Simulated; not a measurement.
## Moving the knobs of a GW run on TaAgO3 (R3c)

A base run on TaAgO3 (R3c), then changed inputs.

Main program and level: unnamed code; G0W0 on LDA, plane waves, PAW; PAW set soft_1.

In doubt: one-shot GW on d or f shells is unsure, so the values of those runs are not to be relied on; masses and optical values from hybrid runs of this build are listed as unsure (step 4), which bears on the screening that GW takes from such a start.

**1. The starting structure**

The structure is trigonal, space group R3c (No. 161). The conventional cell has a = 5.528 Å, b = 5.528 Å, c = 13.716 Å, α = 90.00°, β = 90.00°, γ = 120.00°. Nearest to Ta lie 6 O at 1.96 to 2.03 Å. Nearest to Ag lie 6 O at 2.40 to 2.78 Å. Nearest to O lie 2 Ta at 1.96 to 2.03 Å and 2 Ag at 2.40 to 2.78 Å. Farther neighbours and most contacts between anions are not listed.

Geometry: measured cell, ions relaxed with LDA. The runs that relaxed it are not among those shown. Spin-orbit coupling is left out unless a step names it.

**2. The base run: 2×2×2 mesh, 258 empty bands, screening to 96 eV, PAW set soft_1 files**

Now the one-shot GW correction: screening in the RPA, then the self-energy of the levels asked for. This step takes PAW set soft_1 files.

input.yaml

```yaml
crystal:
  lattice:
    - [2.76405, 1.5958250116, 4.5719666667]
    - [-2.76405, 1.5958250116, 4.5719666667]
    - [0.0, -3.1916500231, 4.5719666667]
  atoms:
    - { symbol: Ta, position: [-0.0026386703, -0.0026386703, -0.0026386703] }
    - { symbol: Ta, position: [0.4973613297, 0.4973613297, 0.4973613297] }
    - { symbol: Ag, position: [0.2490011846, 0.2490011846, 0.2490011846] }
    - { symbol: Ag, position: [0.7490011846, 0.7490011846, 0.7490011846] }
    - { symbol: O, position: [0.8177770222, 0.6856263343, 0.2524341291] }
    - { symbol: O, position: [0.2524341291, 0.8177770222, 0.6856263343] }
    - { symbol: O, position: [0.6856263343, 0.2524341291, 0.8177770222] }
    - { symbol: O, position: [0.7524341291, 0.1856263343, 0.3177770222] }
    - { symbol: O, position: [0.1856263343, 0.3177770222, 0.7524341291] }
    - { symbol: O, position: [0.3177770222, 0.7524341291, 0.1856263343] }
kpoints:
  mp_grid: { grid: [2, 2, 2] }
hamiltonian:
  xc: lda
  pseudopotentials: { kind: paw, paw: { folder: soft_1 }, xc_functional: pbe }
scf:
  occupations: { method: fixed }
gw:
  n_empty_bands: 258
  ecut_chi: 96
  qp_bands: [v3, c3]
  qp_kpoints: band_edges
  screening: { model: contour_deformation }
```

Command:

```bash
$ dft run input.yaml --threads 24 --pin off --max-ram 110592MiB --backend cuda --events-out ev --progress --plain --runs-dir out --devices 1 --max-vram 157GiB
```

Numbers of over 12 decimals in the logs are rounded to 6 here.

The log of the run:

```text
GPUs: using 1 of 1 available (devices: 1).
Engine: dft, aarch64-unknown-linux-gnu
Pseudopotentials: kind: paw
Pseudopotential: Ta, paw, valence charge 13, recommended cutoff 420 eV (normal), soft_1/Ta.paw
Pseudopotential: Ag, paw, valence charge 19, recommended cutoff 420 eV (normal), soft_1/Ag.paw
Pseudopotential: O, paw, valence charge 6, recommended cutoff 420 eV (normal), soft_1/O.paw
Functional definition: SPW92
  exchange = slater_x
  correlation = pw_c
[...]
Crystal: 10 atoms, lattice volume = 121.000 Å³
Basis set: ecut = 420 eV, 2361 PW (Γ)
Bands: 60, of which v1, the nominal top of the filled ones, is band 50 counted from 1 (49 counted from 0)
Symmetry: 6 space group operations
Space group: R3c (ITA 161), of the structure as read, at distance tolerance 4.9e-5 Å
k-points: 4 of 8
Non-local potential: Ta, projectors of the file, l = 0: 3, l = 1: 2, l = 2: 2, l = 3: 1
Non-local potential: Ag, projectors of the file, l = 0: 3, l = 1: 2, l = 2: 2, l = 3: 1
Non-local potential: O, projectors of the file, l = 0: 2, l = 1: 2, l = 2: 1
PAW form: soft (Blöchl's): semilocal exchange-correlation on the pseudo side does not see the compensation charge
PAW frozen core: Ta, regenerated for the run's functional, and the local potential with it (the file was generated under x = pbe(κ = 0.804, μ = 0.219515), c = pbe(β = 0.066725))
PAW frozen core: Ag, regenerated for the run's functional, and the local potential with it (the file was generated under x = pbe(κ = 0.804, μ = 0.219515), c = pbe(β = 0.066725))
PAW frozen core: O, regenerated for the run's functional, and the local potential with it (the file was generated under x = pbe(κ = 0.804, μ = 0.219515), c = pbe(β = 0.066725))
PAW one-centre angular grid: Ta, 590 points (default); XC on 64 Gauss nodes
PAW one-centre angular grid: Ag, 590 points (default); XC on 64 Gauss nodes
PAW one-centre angular grid: O, 110 points (default); XC on 64 Gauss nodes
Initial density: superposition of atomic densities (chi_scale 0.1, normalization cell, long waves kept (reshape's long-wave potential 0.00 eV rms))
Initial wavefunctions: pseudopotential atomic-orbital guess
[...]
Functional: x = slater, c = lda
SCF iter   1: F=—  HF=-37620.237559 eV  |F-HF|=—  |Δ(HF+E_count)|=         —  Δρ=6.38e-2  dr2=3.98e0  ethr=3.10e-3  ⟨swp⟩=4.0  Hψ=709  notcnv=0  defer=12
preconditioner: auto → Resta (q_TF=auto, 2.643 Å⁻¹)  ε∞=7.9  [insulator: Δε(μ)=2.382 eV  Ē_g=10.591 eV  n_scr=32 (ndim 8)  ℏωp=27.8 eV  f_vac=0.000  ε∞_Penn≈7.9]
SCF iter   2: F=—  HF=-37619.357245 eV  |F-HF|=—  |Δ(HF+E_count)|=   8.80e-1  Δρ=2.82e-2  dr2=5.38e-1  ethr=3.10e-3  ⟨swp⟩=2.0  Hψ=359  notcnv=0  defer=28
[...]
NSCF: frozen V_eff on 1 k-points
[...]
NSCF: frozen V_eff on 1 k-points
[...]
NSCF: frozen V_eff on 1 k-points
SCF converged after 8 iterations
Free energy (F): -37619.319126 eV
Harris-Foulkes:  -37619.319126 eV  (|F-HF|=7.28e-12)
Internal energy: -37619.319126 eV  (E = F + TS)
E sigma→0 (E₀):  -37619.319126 eV
Fermi energy:    11.153862 eV
--- Per-component energies (eV) ---
  E_band       = -905.137504
  E_kinetic    = 2711.999904
  E_local      = -7900.068922  (includes V_loc(G=0)·N_el)
  E_nonlocal   = 401.830714
  E_hartree    = 3387.360440
  E_xc         = -1365.304341
  E_vxc        = -1400.168943  (∫ρ·V_xc dr)
  E_paw        = -24679.057915  (= ΣΔE_a)
  E_vpaw       = -1493.459906  (= ΣTr[D̂ρ^β])
  E_aug_tail   = 0.005771  (compensation charges beyond the density's cutoff)
  E_ewald      = -10178.633917
  E_core_change = 2.549139  (= ΣΔE_core)
  E_smearing   = -0.000000  (= −TS)
  E_closure    = -0.000000  (closes the sum)
  Σ components = -37619.319126   (vs F -37619.319126, Δ=0.00e0)
--- Band table (eV) ---
  k-point 0: bands = [... 46 lower, 10.4864, 10.5694, 11.0921, 11.0921, 13.1547, 13.2167, 13.2167, 13.5028, ... 6 higher]
  k-point 1: bands = [... 46 lower, 10.8913, 10.8913, 11.1539, 11.1539, 14.5175, 14.5175, 15.0194, 15.0194, ... 6 higher]
  k-point 2: bands = [... 46 lower, 10.9626, 10.9748, 11.1109, 11.1267, 13.0080, 14.8370, 15.2281, 15.3480, ... 6 higher]
  k-point 3: bands = [... 46 lower, 10.9414, 10.9414, 10.9414, 10.9414, 14.4598, 14.4598, 15.2605, 15.2605, ... 6 higher]
--- G₀W₀: contour deformation, 7 samples at zero and on the imaginary axis and 1 off it, 8 q-points, 258 empty bands' worth ---
  eigenvalues of the whole cell's RPA ε∞ on this k-mesh (on a slab, of 1 + 4πα/V) = 9.1430, 9.1724, 9.1724; static W/v taken at q = 0 is 0.109139
  bands read: the sum over 308 bands ends inside a degenerate multiplet in 1 slot, whose members it reads at an even weight; the widest, k=0: bands 308 to 309 (counted from 1) at 1/2 each
  gw.qp_kpoints: band_edges: 4 of 4 stored k-points solved, in 1 pass; an edge of the gap read off the rows below is read off those points alone
    ik  band        ε_KS         Σx   Σc(E_QP)       V_xc       Z   E_QP_lin       E_QP  E_QP is
     0    48     10.5694   -28.8507     4.8186   -23.7276  0.7240    10.2620    10.2649  root
     0    49     11.0921   -29.5388     5.0778   -24.3016  0.7236    10.9321    10.9327  root
     0    50     11.0921   -29.5388     5.0778   -24.3016  0.7236    10.9321    10.9327  root
     0    51     13.1547   -13.5159    -4.6263   -19.1013  0.7778    14.1359    14.1137  root
     0    52     13.2167   -14.2793    -4.7699   -20.0770  0.7740    14.2717    14.2445  root
     0    53     13.2167   -14.2793    -4.7699   -20.0770  0.7740    14.2717    14.2445  root
     1    48     10.8913   -31.6597     5.2041   -26.1065  0.7248    10.5388    10.5423  root
     1    49     11.1539   -31.9971     5.1751   -26.4849  0.7278    10.8137    10.8168  root
[...]
3    50     10.9414   -31.6202     5.2400   -26.0523  0.7249    10.6105    10.6135  root
     3    51     14.4598   -11.8251    -5.2826   -18.1154  0.7673    15.4920    15.4675  root
     3    52     14.4598   -11.8251    -5.2826   -18.1154  0.7673    15.4920    15.4675  root
     3    53     15.2605   -14.9883    -5.1841   -21.3099  0.7439    16.4459    16.3981  root
```

The job ended after 2.4 s (1 × NVIDIA GB200 with 24 threads of Arm Neoverse V2, shared host; peak memory 1.4 GiB).

Numbers from this step:

* bands summed: 308
* RPA ε∞ on this mesh (eigenvalues): 9.143, 9.172, 9.172
* plane waves in the screening matrix: 259
* q-points in the mesh: 8
* G0W0 gap on the mesh: 3.141 eV
* k of the valence top: 0, 0, 0
* k of the conduction bottom: 0, -0.5, -0.5
* starting gap on the mesh: 1.854 eV
* Z at the valence top: 0.7236
* Z at the conduction bottom: 0.7771
* least direct G0W0 gap on the computed points: 3.181 eV

The gap on the mesh goes from 1.85 eV to 3.14 eV, a correction of +1.29 eV, though a band edge has moved to another state.

**3. Variant: larger pair-density box**

input.yaml: that of step 2 with these lines changed.

```diff
@@ -24,4 +24,4 @@
 gw:
-  n_empty_bands: 258
-  ecut_chi: 96
+  n_empty_bands: 274
+  ecut_chi: 100
   qp_bands: [v3, c3]
@@ -29 +29,2 @@
   screening: { model: contour_deformation }
+  ecutfock_ratio: 2
```

The log of the run:

```text
GPUs: using 1 of 1 available (devices: 1).
[...]
Crystal: 10 atoms, lattice volume = 121.000 Å³
Basis set: ecut = 420 eV, 2361 PW (Γ)
Bands: 60, of which v1, the nominal top of the filled ones, is band 50 counted from 1 (49 counted from 0)
[... 1 set-up line as in the run before ...]
[...]
k-points: 4 of 8
[...]
SCF iter   1: F=—  HF=-37620.237559 eV  |F-HF|=—  |Δ(HF+E_count)|=         —  Δρ=6.38e-2  dr2=3.98e0  ethr=3.10e-3  ⟨swp⟩=4.0  Hψ=709  notcnv=0  defer=12
[...]
SCF iter   8: F=-37619.319126 eV  HF=-37619.319126 eV  |F-HF|=7.28e-12  |Δ(HF+E_count)|=   7.33e-8  Δρ=4.51e-6  dr2=2.02e-8  ethr=1.00e-10  ⟨swp⟩=9.5  Hψ=704  notcnv=0
SCF 1 converged in 8 iterations: F = -37619.319126 eV  dr2 = 2.02e-8
[...]
NSCF: frozen V_eff on 4 k-points
[...]
G₀W₀ screening: q 1/4
[... further progress lines ...]
[...]
SCF converged after 8 iterations
Free energy (F): -37619.319126 eV
[...]
Internal energy: -37619.319126 eV  (E = F + TS)
E sigma→0 (E₀):  -37619.319126 eV
Fermi energy:    11.153862 eV
[...]
--- Band table (eV) ---
  k-point 0: bands = [... 46 lower, 10.4864, 10.5694, 11.0921, 11.0921, 13.1547, 13.2167, 13.2167, 13.5028, ... 6 higher]
  k-point 1: bands = [... 46 lower, 10.8913, 10.8913, 11.1539, 11.1539, 14.5175, 14.5175, 15.0194, 15.0194, ... 6 higher]
  k-point 2: bands = [... 46 lower, 10.9626, 10.9748, 11.1109, 11.1267, 13.0080, 14.8370, 15.2281, 15.3480, ... 6 higher]
  k-point 3: bands = [... 46 lower, 10.9414, 10.9414, 10.9414, 10.9414, 14.4598, 14.4598, 15.2605, 15.2605, ... 6 higher]
[...]
0    48     10.5694   -28.8507     4.8050   -23.7276  0.7237    10.2481    10.2513  root
     0    49     11.0921   -29.5388     5.0612   -24.3016  0.7233    10.9153    10.9161  root
     0    50     11.0921   -29.5388     5.0612   -24.3016  0.7233    10.9153    10.9161  root
     0    51     13.1547   -13.5159    -4.6422   -19.1013  0.7775    14.1192    14.0979  root
     0    52     13.2167   -14.2793    -4.7894   -20.0770  0.7738    14.2510    14.2249  root
     0    53     13.2167   -14.2793    -4.7894   -20.0770  0.7738    14.2510    14.2249  root
     1    48     10.8913   -31.6597     5.1884   -26.1065  0.7246    10.5228    10.5266  root
     1    49     11.1539   -31.9971     5.1593   -26.4849  0.7275    10.7975    10.8010  root
[...]
3    50     10.9414   -31.6202     5.2238   -26.0523  0.7247    10.5939    10.5972  root
     3    51     14.4598   -11.8251    -5.2976   -18.1154  0.7670    15.4761    15.4526  root
     3    52     14.4598   -11.8251    -5.2976   -18.1154  0.7670    15.4761    15.4526  root
     3    53     15.2605   -14.9883    -5.2076   -21.3099  0.7436    16.4235    16.3746  root
```

The job ended after 2.3 s (1 × NVIDIA GB200 with 24 threads; peak memory 1.3 GiB; 5.2 s of CPU time).

The G0W0 gap on the mesh is 3.139 eV.

Against the base:

```csv
setting,base,variant
empty bands,258,274
screening cutoff (eV),96,100
ecutfock ratio,-,2
```

```csv
quantity,variant,base
starting gap on the mesh,1.854,1.854
G0W0 gap on the mesh,3.139,3.141
least direct G0W0 gap on the computed points,3.182,3.181
Z at the valence top,0.723,0.724
Z at the conduction bottom,0.777,0.777
```

**4. Variant: starting point**

This step: G0W0 on Hartree-Fock, plane waves, PAW; PAW set soft_1.

input.yaml: that of step 3 with these lines changed.

```diff
@@ -19,4 +19,4 @@
 hamiltonian:
-  xc: lda
-  pseudopotentials: { kind: paw, paw: { folder: soft_1 }, xc_functional: pbe }
+  xc: hf
+  pseudopotentials: { kind: paw, paw: { folder: soft_1 } }
 scf:
@@ -29,2 +29 @@
   screening: { model: contour_deformation }
-  ecutfock_ratio: 2
```

The log of the run:

```text
GPUs: using 1 of 1 available (devices: 1).
[...]
davidson cushion auto → on  (no smearing: the cushion is to keep the highest requested band from converging to the state above it; pin scf.eigensolver.cushion to override)
[...]
Crystal: 10 atoms, lattice volume = 121.000 Å³
Basis set: ecut = 420 eV, 2361 PW (Γ)
Bands: 60, of which v1, the nominal top of the filled ones, is band 50 counted from 1 (49 counted from 0)
[... 1 set-up line as in the run before ...]
[...]
k-points: 4 of 8
[...]
SCF iter   1: F=—  HF=-38036.463634 eV  |F-HF|=—  |Δ(HF+E_count)|=         —  Δρ=7.74e-2  dr2=7.62e0  ethr=1.00e-1  ⟨swp⟩=5.0  Hψ=668  notcnv=0
[...]
SCF iter   2: F=—  HF=-38035.597283 eV  |F-HF|=—  |Δ(HF+E_count)|=   8.66e-1  Δρ=5.97e-2  dr2=2.86e0  ethr=7.62e-3  ⟨swp⟩=4.0  Hψ=690  notcnv=0
[...]
SCF iter   6: F=-38035.030951 eV  HF=-38035.030972 eV  |F-HF|=2.09e-5  |Δ(HF+E_count)|=   4.30e-4  Δρ=6.47e-4  dr2=2.33e-4  ethr=2.22e-6  ⟨swp⟩=3.2  Hψ=588  notcnv=0
SCF 1 stopped early in 6 iterations: F = -38035.030951 eV  dr2 = 2.33e-4
[...]
Exchange kernel: α = 1.0000, full range, Wigner–Seitz truncation, v(0) = 3392.2757 eV·Å³, q-mesh 2×2×2, nearest image of the exchange supercell L = 11.06 Å, pair-density grid 30×30×30, without the augmentation charges, whose exchange is taken in its separable form by FFT convolution over the k-point mesh (sized by the pseudopotential files, 32×32×32 at the most), smooth part of the exact exchange by density-matrix convolution in up to 751.5 MiB of GPU memory as planned if the GPU has room (build and FFT work areas not counted)
[...]
hybrid outer 1: dexx = +3.399e0 eV, tail = 3.07e-2 eV
[...]
hybrid outer 2: dexx = +3.279e-3 eV, tail = 2.61e-4 eV, Δε = 5.66e-2 eV (about 6.49e-3 eV left of the loop's levels)
[...]
SCF 5 converged in 2 iterations: F = -38045.966626 eV  dr2 = 2.88e-8
[...]
k-point 1: bands = [... 46 lower, 6.0910, 6.0910, 6.3898, 6.3898, 20.5172, 20.5172, 20.9242, 20.9242]
  k-point 2: bands = [... 46 lower, 6.0516, 6.2392, 6.2865, 6.3349, 18.5205, 20.6347, 21.0790, 21.2773]
  k-point 3: bands = [... 46 lower, 6.1239, 6.1239, 6.1239, 6.1239, 20.4345, 20.4345, 21.1918, 21.1918]
  guard bands above this table: 6 of the run's 60 bands. The solve was not asked for them (output.publish_guard_bands: true or output.eigenvalues: true publishes all)
[...]
0    48      6.0099   -28.7688     3.2825   -28.7159  0.8805     9.2113     9.2396  root
     0    49      6.4876   -29.0295     3.3486   -28.9716  0.8794     9.7492     9.7784  root
     0    50      6.4876   -29.0295     3.3486   -28.9716  0.8794     9.7492     9.7784  root
     0    51     18.6470   -11.8566    -3.4280   -11.9312  0.9036    15.3182    15.2935  root
     0    52     18.6470   -11.8566    -3.4280   -11.9312  0.9036    15.3182    15.2935  root
     0    53     18.6502   -11.6378    -3.4278   -11.7103  0.9036    15.3195    15.2948  root
     1    48      6.0910   -30.3903     3.3264   -30.3242  0.8825     9.3229     9.3512  root
     1    49      6.3898   -31.1757     3.3176   -31.1115  0.8842     9.6156     9.6432  root
[...]
3    50      6.1239   -30.5706     3.3421   -30.5061  0.8824     9.3728     9.4015  root
     3    51     20.4345   -10.9958    -3.5239   -11.0502  0.9013    16.9932    16.9650  root
     3    52     20.4345   -10.9958    -3.5239   -11.0502  0.9013    16.9932    16.9650  root
     3    53     21.1918   -13.0728    -3.4765   -13.1131  0.8945    17.7851    17.7555  root
```

It took 8.6 s on 1 × NVIDIA GB200 with 24 threads; peak memory 1.6 GiB; 27 s of CPU time.

The G0W0 gap on the mesh is 5.353 eV.

Against the base:

```csv
setting,base,variant
start,LDA,Hartree-Fock
empty bands,258,274
screening cutoff (eV),96,100
```

```csv
quantity,variant,base
starting gap on the mesh,12.033,1.854
G0W0 gap on the mesh,5.353,3.141
least direct G0W0 gap on the computed points,5.515,3.181
Z at the valence top,0.879,0.724
Z at the conduction bottom,0.904,0.777
```

**5. Summary of results**

| Quantity | Value |
| --- | --- |
| base | 3.14 eV, 2.4 s |
| larger pair-density box | 3.14 eV, 2.3 s |
| starting point | 5.35 eV, 8.6 s |

What this shows: Larger pair-density box: the gap moves by −0.001 eV. The variant differs from the base in empty bands, screening cutoff and ecutfock ratio together, so the change can't be laid to one of them. Starting point: the gap moves by +2.21 eV and the time by a factor of 3.6. The variant differs from the base in start, empty bands and screening cutoff together, so the change can't be laid to one of them. All runs here use a coarse mesh and modest cutoffs; they test settings and are not final values. The 2×2×2 mesh is coarse for this cell (its supercell is 11 Å along the shortest edge). The RPA ε∞ on it, from the LDA start, is 9.14 and 9.17; such meshes misread the long-range screening, most where the gap is narrow. A d shell, filled or nearly so, lies near the gap. One-shot GW converges very slowly in bands there, not always from below, and on a semilocal start the gap tends to come out low; starts rich in exact exchange can overshoot instead. The many-body steps are scalar-relativistic: spin-orbit coupling is not in them.

[Paths, hosts, dates, memory and timing lines, banners, echoed tables and standing remarks are left out of the program output.]

[Logs are printed without paths, hosts, clocks, repeated set-up lines and the standing remarks that a program may print on its own settings, such as how far it seeks lower states.]

[Runs of the session that timed out or met a known fault of the program may be left out.]

[Cells called generated may have been cut or substituted from an entry of the Crystallography Open Database or the Materials Project.]

[Hosts, paths, dates, database ids (printed as entryN), source tags and the programs' standing remarks are cut or masked in the printed files.]
